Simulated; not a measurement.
# Al2O3 (R-3c): V_O-Zn_Al, q = +1, part 2 of 2

One charge state (+1) of a complex in Al2O3 (R-3c), run in a cell of 80 host atoms with 1 site emptied and Zn put on another atom's site.

Plane-wave PAW DFT, PBEsol; relaxation and single points of a defect supercell at fixed charge in a uniform background.

So far: The structure; Relaxing the atoms, PBEsol.

## Step 3: Levels and charges at this geometry

Level of this step: plane-wave PAW DFT, PBEsol; single point of a charged defect supercell on the structure relaxed with PBEsol; PAW set soft_1.

The relaxed structure is kept and the sampling changed to a 2×2×2 shifted mesh. This run also reports how far each state near the gap is spread, and the spin density at the nuclei.

The sampling is now a 2×2×2 shifted mesh.

The input, qp1_M2.point/input.yaml:

```yaml
crystal:
  checkpoint: "../qp1_M2.relax.run"
  host: checkpoint
total_charge: 1
basis:
  ecutwfc: 420
  xc_grid: 2
hamiltonian:
  xc: pbesol
  pseudopotentials: { kind: paw, paw: { folder: soft_1 }, xc_functional: pbe }
kpoints:
  mp_grid: { grid: [2, 2, 2], shift: [0.5, 0.5, 0.5] }
magnetization:
  spin_polarized: true
  initial_magnetization: 2
  spin_locking: { lock_magnetization: hard }
scf:
  occupations: { method: fermi_dirac, width: 0.01 }
  max_iter: 60
output:
  forces: true
  eigenvalues: true
  charged_corrections:
    epsilon: [3.29, 3.29, 3.26]
    static_epsilon: [9.66, 9.66, 11.75]
    defect_position: [0.525512, 0.35197, 0.449054]
  eigenstates: { localisation: true }
  populations: true
  efg: {}
checkpoint:
  read: "../qp1_M2.relax.run"
  write: "../qp1_M2.point.run"
  compress: false
  write_wavefunctions: false
  write_every: 100000
```

On the command line:

```console
dft run input.yaml --threads 4 --pin off --max-ram 7536MiB --backend cpu --events-out ev --progress --plain --runs-dir out
```

Numbers of over 12 decimals in the logs are rounded to 6 here.

The program printed:

```text
[...]
crystal.checkpoint: the structure is that of <dir>, a `relax` run, at its step 6: its result, under pbesol at a charge of 1 e; 79 atoms read, 0 with a starting moment; crystal.structure_sha256 for this input is
[...]
Crystal: 79 atoms, lattice volume = 684.717 Å³
Basis set: ecut = 420 eV, 13355 PW (Γ), exchange–correlation on 144×144×144 points (8 copies of the dense FFT grid, shifted against one another)
Bands: 273, of which v1, the nominal top of the filled ones, is band 193 counted from 1 (192 counted from 0)
Symmetry: 1 space group operations
[...]
k-points: 4 of 8 (time reversal used)
[...]
Stability of the state it starts from, as read at its close in the collinear treatment: not read negative (Ritz values of 1 − χ₀K, real part plus size of imaginary part, from 1.1 to 1.3, by its mixing steps under no symmetry); [...]
Starting moments: Σ|m| = 2 μB on 79 of 79 sites; this step starts from the density that it was given
[...]
iter 1 solved again at ethr=9.71e-7 eV; its pass at ethr=3.10e-3 eV (dr2=3.75e-3 eV) is discarded
[...]
SCF iter   9: F=-46027.332386 eV  HF=-46027.332386 eV  |F-HF|=7.57e-9  |Δ(HF+E_count)|=   7.58e-9  Δρ=9.12e-7 (↑4.56e-7 ↓9.12e-7)  dr2=9.37e-9  dr2_m=6.25e-10  M=2.000 μB ∫|m|=2.087 μB  ethr=3.38e-12  ⟨swp⟩=3.1  Hψ=4520  notcnv=0
SCF 1 converged in 9 iterations: F = -46027.332386 eV  dr2 = 9.37e-9
[...]
SCF converged after 9 iterations
[...]
Magnetization: 2.0000 μB (194.0000 up, 192.0000 down)
Absolute magnetization: 2.0882 μB (∫|ρ↑−ρ↓|, with the PAW one-centre terms)
[...]
Per-site moments (μB) at R_I (Å): [(-0.000649219, 0.770648), (0.167798, 0.802616), (-1.0088065310899317e-5, 0.764444), [... 76 left out ...]
Free energy (F): -46027.332386 eV
[...]
Internal energy: -46027.332315 eV  (E = F + TS)
E sigma→0 (E₀):  -46027.332350 eV
Entropy (-TS):   -0.000072 eV (-0.001 meV/atom)
Fermi energy:    8.808733 (↑ 11.911173, ↓ 7.637144) eV
[...]
--- Forces (eV/Å), atoms counted from 1 ---
  atom   1  Al    -0.02678714     0.00075036    -0.00158720
  atom   2  Zn     0.02565860    -0.00268936     0.01396739
  [... 13 atoms left out ...]
  atom  16  O     -0.00710909    -0.01345624    -0.00218574
  [... 1 atom left out ...]
  atom  18  O      0.01751027     0.00601141     0.00913889
  [... 1 atom left out ...]
  atom  20  O      0.01117041     0.03156387     0.00358399
  [... 5 atoms left out ...]
  atom  26  O      0.00888981    -0.03298713    -0.00177325
  [... 14 atoms left out ...]
  atom  41  Al    -0.01843465    -0.03087527    -0.01852679
  [... 5 atoms left out ...]
  atom  47  O     -0.00630364     0.01553583     0.01200053
  [... 4 atoms left out ...]
  atom  52  Al    -0.02209277     0.03738549     0.04119872
  atom  53  Al    -0.01519354     0.01784101    -0.02436646
  [... 2 atoms left out ...]
  atom  56  O     -0.01174995    -0.01768753     0.00361797
  [... 23 atoms left out ...]
  max |Σ_I F_I| component: 1.96e-5 eV/Å
--- PAW observables at the nuclei: V_zz in 10²¹ V/m², potentials from the cell's mean, atoms counted from 1 ---
  [... 2 lines on atoms farther from the defect left out ...]
  atom   2  Zn V_zz =    +1.410049   η = 0.3205   by run symmetry: allowed
            electrostatic potential = -3944.434223 V   contact ρ = 169684.762842 e/Å³   contact ρ_s (e/Å³): all electrons +4.043254, valence +4.335899
  [... 26 lines on atoms farther from the defect left out ...]
  atom  16  O  V_zz =    -4.248992   η = 0.3004   by run symmetry: allowed
[...]
atom  18  O  V_zz =    -5.542161   η = 0.9739   by run symmetry: allowed
[...]
atom  20  O  V_zz =    +6.391579   η = 0.7261   by run symmetry: allowed
[...]
atom  26  O  V_zz =    +6.082473   η = 0.7338   by run symmetry: allowed
[...]
atom  41  Al V_zz =    +2.231317   η = 0.2777   by run symmetry: allowed
[...]
atom  47  O  V_zz =    +4.434732   η = 0.8097   by run symmetry: allowed
[...]
atom  52  Al V_zz =    +1.457288   η = 0.2580   by run symmetry: allowed
[...]
atom  53  Al V_zz =    +1.608843   η = 0.1974   by run symmetry: allowed
[...]
atom  56  O  V_zz =    -3.316406   η = 0.6497   by run symmetry: allowed
[...]
F Makov-Payne    = n/a  (the rows are of the electrons' constant alone; dft place-levels tells what screens the charge)
[...]
--- Band table (eV; the first three rows and the last of 8) ---
[...]
[... further k-points left out ...]
--- Löwdin populations: 79 sites ---
  site symbol       q [e]    m [muB]
     0     Al      1.7707    -0.0043
     1     Zn     10.4441     0.1707
  [... 13 atoms left out ...]
    15      O      6.7630     0.0307
  [... 1 atom left out ...]
    17      O      6.7577     0.2045
  [... 1 atom left out ...]
    19      O      6.7858     0.1878
  [... 5 atoms left out ...]
    25      O      6.7872     0.1835
  [... 14 atoms left out ...]
    40     Al      1.8990     0.2387
  [... 5 atoms left out ...]
    46      O      6.7595     0.2030
  [... 4 atoms left out ...]
    51     Al      1.8424     0.1223
    52     Al      1.8054     0.1145
  [... 2 atoms left out ...]
    55      O      6.7682     0.0234
  [... 23 atoms left out ...]
  spilling = 0.007978 (of n_electrons = 386.000000)
```

The job ended after 2.5 min (4 threads of Arm Neoverse V1, shared host; peak memory 4 GiB).

The column dr2 measures how far the density is from self-consistency, as an energy; F and HF (Harris–Foulkes) agree once it is small.

Under PBEsol at a 2×2×2 shifted mesh the largest force component on this structure is 0.04 eV/Å.

From eigenstates.tsv, first k-point; energies on the run's zero. The participation number counts the atoms that a state is spread over, of 79; bands count from 0.

```tsv
spin	band	energy (eV)	occupation	participation	largest share on	share
down	186	7.185	1.00	36.2	O28	0.06
down	187	7.204	1.00	31.1	O66	0.07
down	188	7.226	1.00	35.6	O27	0.07
down	189	7.333	1.00	38.1	O9	0.06
down	190	7.383	1.00	44.4	O65	0.04
down	191	7.569	1.00	5.4	O25	0.40
down	192	7.750	0.00	10.5	O47	0.14
down	193	10.943	0.00	9.8	Zn2	0.24
down	194	14.030	0.00	75.2	Zn2	0.03
down	195	14.842	0.00	12.3	Zn2	0.19
down	196	15.227	0.00	17.5	Al52	0.14
up	188	7.189	1.00	33.4	O35	0.07
up	189	7.282	1.00	35.2	O40	0.05
up	190	7.349	1.00	45.1	O65	0.04
up	191	7.403	1.00	27.9	O20	0.08
up	192	7.523	1.00	5.8	O25	0.39
up	193	9.812	1.00	9.7	Zn2	0.23
up	194	13.900	0.00	54.2	Al41	0.06
up	195	14.314	0.00	13.2	Al41	0.18
up	196	14.690	0.00	12.1	Zn2	0.15
up	197	15.061	0.00	29.8	Zn2	0.08
up	198	15.654	0.00	52.3	Al53	0.06
```

Under PBEsol at the first k-point of a 2×2×2 shifted mesh, the highest filled state is spin up, spread over 10 of 79 atoms, and the lowest empty one, 2.06 eV below it, is spin down, spread over 11 of 79 atoms.

Valence electrons by atom (Löwdin), nearest atoms first, with the excess over far atoms of the same element, which can also hold differences between inequivalent host sites (the log counts sites from 0):

```tsv
atom	distance from the centre (Å)	electrons	excess
Zn2	0.78	10.444	-
O18	2.18	6.758	-0.009
O47	2.24	6.760	-0.007
O20	2.31	6.786	0.019
O26	2.33	6.787	0.021
Al52	2.34	1.842	0.104
Al41	2.57	1.899	0.161
O16	2.69	6.763	-0.004
```

The largest moments in the atoms' spheres: Zn2 0.17, O47 0.16, O18 0.16, O20 0.15, O26 0.14, O40 0.04 μB.

Contact couplings A = (2/3) μ0 ge μB gN μN ρs / (2S h), for each element's most abundant magnetic isotope:

```tsv
atom	isotope	distance from the centre (Å)	contact spin density (e/Å³)	A (MHz)
Zn2	67Zn	0.78	4.04	84.0
Al41	27Al	2.57	0.843	72.8
O18	17O	2.18	0.459	-20.6
Al53	27Al	2.78	0.192	16.6
Al52	27Al	2.34	0.177	15.3
O47	17O	2.24	0.327	-14.7
O26	17O	2.33	0.281	-12.6
O57	17O	3.42	0.259	-11.6
O20	17O	2.31	0.253	-11.4
O16	17O	2.69	0.239	-10.7
```

From the caveats of place-levels on the PBEsol run of this state at a 2×2×2 shifted mesh, each cut to its opening words:

- charge +1 (2 μB): it parts from the run at its places by a charge that spreads by about 1.9 Å along one vector (1.4 Å or more is wide), by its potential at epsilon [3.29, 3.29, [...]
- charge +1 (2 μB): the far atoms show a dipole or second moment of the defect's charge, for which the correction takes or leaves out 0.059 eV: further moments aren't read, and [...]
- charge +1 (2 μB): its displacements don't fall off away from the defect: farther atoms stand 0.016 Å off the host's places
- charge +1 (2 μB): its moments are held at its close (magnetization.spin_locking), by a field of 1.106 eV a Bohr magneton, and its energy and levels are of the state that this [...]

## Step 4: What came out

```json
{
 "charge": "+1",
 "total moment": "2.00 μB, locked in the input",
 "energy over the lowest state of this charge, uncorrected": "2.55 eV",
 "energy gained in the first finished relaxation of this state as set up": "2.50 eV, from the randomly displaced start",
 "largest displacement from the ideal sites": "0.17 Å",
 "atoms nearest to the centre": "Zn 0.78, O 2.18, O 2.24, O 2.31, O 2.33, Al 2.34 Å",
 "correction by place-levels, image charge and alignment (PBEsol)": "0.13 eV",
 "highest filled state at the first k-point": "spin up, spread over 10 of 79 atoms",
 "lowest empty state at the first k-point": "2.06 eV below it, spin down, spread over 11 of 79 atoms",
 "largest moment in an atom's sphere": "0.17 μB on Zn2; 2 others come within a tenth of that",
 "largest contact hyperfine coupling": "84 MHz (67Zn, Zn2)"
}
```

**Reading.** At charge +1 the cell relaxes by 2.50 eV from its start (a figure that depends in part on that start) in its first finished relaxation; after the last one (PBEsol) atoms stand up to 0.17 Å from the ideal sites; at the first k-point the highest filled state is spread over 10 of 79 atoms and the lowest empty one lies 2.06 eV below it. place-levels (PBEsol) holds charge +1 at 0 μB (lowest) and 2 μB (2.54 eV over the lowest), and puts (+2/+1) at 0.00 eV (with band filling) and (+1/0) at 2.73 eV above the valence top, with a gap of 6.04 eV. Another run of this charge, with another spin or start, lies 2.55 eV lower under PBEsol at a 2×2×2 shifted mesh, so this is not the ground state. The energy fell by 2.501 eV from the randomly displaced start; against the sites as typed, Zn2 ends farthest off, by 0.17 Å, once the mean shift is taken out. What this leaves open: PBEsol makes the gap too small and tends to spread out bound carriers.

[Logs are printed without paths, hosts, clocks, repeated set-up lines and the standing remarks that a program may print on its own settings, such as how far it seeks lower states.]

[Hosts, paths, dates, database ids (printed as entryN), source tags and the programs' standing remarks are cut or masked in the printed files.]

[A defect's name tells the site on which it was built; relaxed atoms can leave that site.]

[For some hosts the program warned that the k-mesh of the response run may be too coarse for force constants and the static dielectric constant; such warnings are not shown here.]
